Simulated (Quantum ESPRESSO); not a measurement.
**Magnetic state of BaMn2P2 from several starts**

Aim: find out which collinear order of BaMn2P2 costs least.

Calculated with Quantum ESPRESSO 7.5; PBE; plane waves with GBRV 1.5 PBE potentials, no spin-orbit coupling.

**Measured values to reproduce.**

“Nature of the Magnetic Order in BaMn2As2” (2009, arxiv:0907.4094) quotes from earlier work for BaMn2P2, tetragonal ThCr2Si2-type (quoted from earlier work): moment (ordered moment per Mn) 4.2 ± 0.1 μB [literature value cited for comparison; measurement temperature and sample form not stated …].

This is a report of a sequence of runs, with most program output left out.

## Step 1: Set-up

It takes space group I4/mmm (No. 139, tetragonal). The conventional cell has a = 4.037 Å, b = 4.037 Å, c = 13.061 Å, α = 90.00°, β = 90.00°, γ = 90.00°. Nearest to Ba lie 8 P at 3.41 Å. Mn has 4 P at 2.46 Å nearest. Nearest to P lie 4 Mn at 2.46 Å and 4 Ba at 3.41 Å. Farther neighbours are not listed.

As a file:

```cif
data_structure
_symmetry_space_group_name_H-M 'I4/mmm'
_symmetry_Int_Tables_number 139
_cell_length_a 4.0370
_cell_length_b 4.0370
_cell_length_c 13.0610
_cell_angle_alpha 90.000
_cell_angle_beta 90.000
_cell_angle_gamma 90.000
_cell_volume 212.86
loop_
_atom_site_label
_atom_site_type_symbol
_atom_site_symmetry_multiplicity
_atom_site_Wyckoff_symbol
_atom_site_fract_x
_atom_site_fract_y
_atom_site_fract_z
_atom_site_occupancy
Ba1 Ba 2 a 0.00000 0.00000 0.00000 1
Mn1 Mn 4 d 0.00000 0.50000 0.25000 1
P1 P 4 e 0.00000 0.00000 0.35700 1
```

The cell comes from the Crystallography Open Database.

## Step 2: Run 1, typed as ferro ++

The signs are those of the starting moments on the seeded atoms, the atoms that are given a moment.

The input, pw.in:

```
&CONTROL
  calculation = 'scf'
  prefix = 'pwscf'
  outdir = './tmp'
  pseudo_dir = './pseudo'
  disk_io = 'nowf'
  tprnfor = .true.
  tstress = .true.
/
&SYSTEM
  ibrav = 0
  celldm(1) = 8
  nat = 5
  ntyp = 3
  ecutwfc = 40
  ecutrho = 280
  nbnd = 38
  occupations = 'smearing'
  smearing = 'fd'
  degauss = 0.00367493
  nspin = 2
  starting_magnetization(1) = 0
  starting_magnetization(2) = 0.2333
  starting_magnetization(3) = 0
/
&ELECTRONS
  conv_thr = 1d-08
  electron_maxstep = 150
  mixing_beta = 0.3
/
ATOMIC_SPECIES
Ba    137.3270 ba_pbe_v1.uspp.F.UPF
Mn     54.9380 mn_pbe_v1.5.uspp.F.UPF
P      30.9738 p_pbe_v1.5.uspp.F.UPF
CELL_PARAMETERS alat
  -0.4768015228196    0.4768015228196    1.5426070571086
   0.4768015228196   -0.4768015228196    1.5426070571086
   0.4768015228196    0.4768015228196   -1.5426070571086
ATOMIC_POSITIONS crystal
Ba      0.0000000000    0.0000000000    0.0000000000
Mn      0.7500000000    0.2500000000    0.5000000000
Mn      0.2500000000    0.7500000000    0.5000000000
P       0.3570000000    0.3570000000    0.0000000000
P       0.6430000000    0.6430000000    0.0000000000
K_POINTS automatic
16 16 16 0 0 0
```

Command:

```sh
$ OMP_NUM_THREADS=1 mpirun -n 8 pw.x -nk 8 -in pw.in > pw.out
```

Elapsed: 26 min, on 8 MPI ranks of Arm Neoverse N1, shared host; peak memory 2.6 GiB; 3.4 h of CPU time.

Spin moment in the atom's sphere by atom:

```csv
atom,spin moment in the atom's sphere (μB)
Ba1,0.01
Mn2,2.75
Mn3,2.75
P4,-0.10
P5,-0.10
```

Read from the output:

```
smearing term TS       : 0.04484 eV
pressure               : -7.286 GPa
magnetization          : 5.683 μB
absolute magnetization : 6.357 μB
final state            : ferromagnetic
```

## Step 3: Run 2, typed as antiferro +−

pw.in, as its differences from that of step 2:

```diff
@@ -13,6 +13,6 @@
   nat = 5
-  ntyp = 3
+  ntyp = 4
   ecutwfc = 40
   ecutrho = 280
-  nbnd = 38
+  nbnd = 34
   occupations = 'smearing'
@@ -23,3 +23,4 @@
   starting_magnetization(2) = 0.2333
-  starting_magnetization(3) = 0
+  starting_magnetization(3) = -0.2333
+  starting_magnetization(4) = 0
 /
@@ -32,3 +33,4 @@
 Ba    137.3270 ba_pbe_v1.uspp.F.UPF
-Mn     54.9380 mn_pbe_v1.5.uspp.F.UPF
+Mn1    54.9380 mn_pbe_v1.5.uspp.F.UPF
+Mn2    54.9380 mn_pbe_v1.5.uspp.F.UPF
 P      30.9738 p_pbe_v1.5.uspp.F.UPF
@@ -40,4 +42,4 @@
 Ba      0.0000000000    0.0000000000    0.0000000000
-Mn      0.7500000000    0.2500000000    0.5000000000
-Mn      0.2500000000    0.7500000000    0.5000000000
+Mn1     0.7500000000    0.2500000000    0.5000000000
+Mn2     0.2500000000    0.7500000000    0.5000000000
 P       0.3570000000    0.3570000000    0.0000000000
```

The job ended after 21 min (8 MPI ranks; peak memory 2.7 GiB; 2.8 h of CPU time).

Spin moment in the atom's sphere by atom:

```csv
atom,spin moment in the atom's sphere (μB)
Ba1,0.00
Mn2,3.32
Mn3,-3.32
P4,0.00
P5,0.00
```

Read from the output:

- smearing term TS: 0.002143 eV
- pressure: -3.458 GPa
- magnetization: 0 μB
- absolute magnetization: 7.591 μB
- final state: antiferromagnetic

## Step 4: Run 3 (no spin polarisation)

pw.in, as its differences from that of step 3:

```diff
@@ -13,3 +13,3 @@
   nat = 5
-  ntyp = 4
+  ntyp = 3
   ecutwfc = 40
@@ -20,7 +20,2 @@
   degauss = 0.00367493
-  nspin = 2
-  starting_magnetization(1) = 0
-  starting_magnetization(2) = 0.2333
-  starting_magnetization(3) = -0.2333
-  starting_magnetization(4) = 0
 /
@@ -33,4 +28,3 @@
 Ba    137.3270 ba_pbe_v1.uspp.F.UPF
-Mn1    54.9380 mn_pbe_v1.5.uspp.F.UPF
-Mn2    54.9380 mn_pbe_v1.5.uspp.F.UPF
+Mn     54.9380 mn_pbe_v1.5.uspp.F.UPF
 P      30.9738 p_pbe_v1.5.uspp.F.UPF
@@ -42,4 +36,4 @@
 Ba      0.0000000000    0.0000000000    0.0000000000
-Mn1     0.7500000000    0.2500000000    0.5000000000
-Mn2     0.2500000000    0.7500000000    0.5000000000
+Mn      0.7500000000    0.2500000000    0.5000000000
+Mn      0.2500000000    0.7500000000    0.5000000000
 P       0.3570000000    0.3570000000    0.0000000000
```

The job ended after 9.5 min (8 MPI ranks; peak memory 1.6 GiB; 76 min of CPU time).

Read from the output:

* smearing term TS: 0.07183 eV
* pressure: -14.74 GPa
* final state: non-magnetic (no spin polarisation)

## Step 5: Energies of the orders

An order is kept where moments of 0.15 μB or more survive with the typed signs; meshes match where a doubled cell samples the same k points as the first cell.

Orders:

```csv
start,final state,typed order kept,energy over the lowest (meV a seeded atom),largest site moment (μB),net moment (μB a cell of the first run),mesh matched,CPU time (s)
ferro ++,ferromagnetic,yes,382.6,2.755,5.683,yes,12326
antiferro +-,antiferromagnetic,yes,0,3.322,0,yes,10008
no spin polarisation,non-magnetic,-,772.8,0,0,yes,4573
```

## Step 6: What came out

```
lowest state found      : antiferromagnetic (from antiferro +-)
largest site moment     : 3.32 μB
next state with moments : ferromagnetic, 383 meV a seeded atom higher
state without moments   : 773 meV a seeded atom higher
```

In words: Only these 3 starts were compared; other wavevectors, canted and longer-period orders were not. A computed site moment is spin alone and hangs on the region that is counted: the program's spheres do not touch and miss the tail of the moment. Measured moments hold any orbital part as well, and belong to the order of the sample, which need not be the order of this run.

Calculation against experiment:

| quantity | measured | in the sphere |
| --- | --- | --- |
| moment (Mn) (μB) | 4.2 | 3.32 (-20.9 %) |

Measured values from arxiv:0907.4094 (2009).

Verdict: The moment is off by -20.9 %. No cell relaxation is part of this session.

[Logs and program files are shortened in this print: banners, set-up blocks, solver, clock and traceback lines can be left out without a mark of their own.]

[Logs are printed without paths, hosts, clocks, repeated set-up lines and the standing remarks that a program may print on its own settings, such as how far it seeks lower states.]

[Hosts, paths, dates, database ids (printed as entryN), source tags and the programs' standing remarks are cut or masked in the printed files.]

[Where a cell is said to come from a database of computed structures, the database is the Materials Project.]
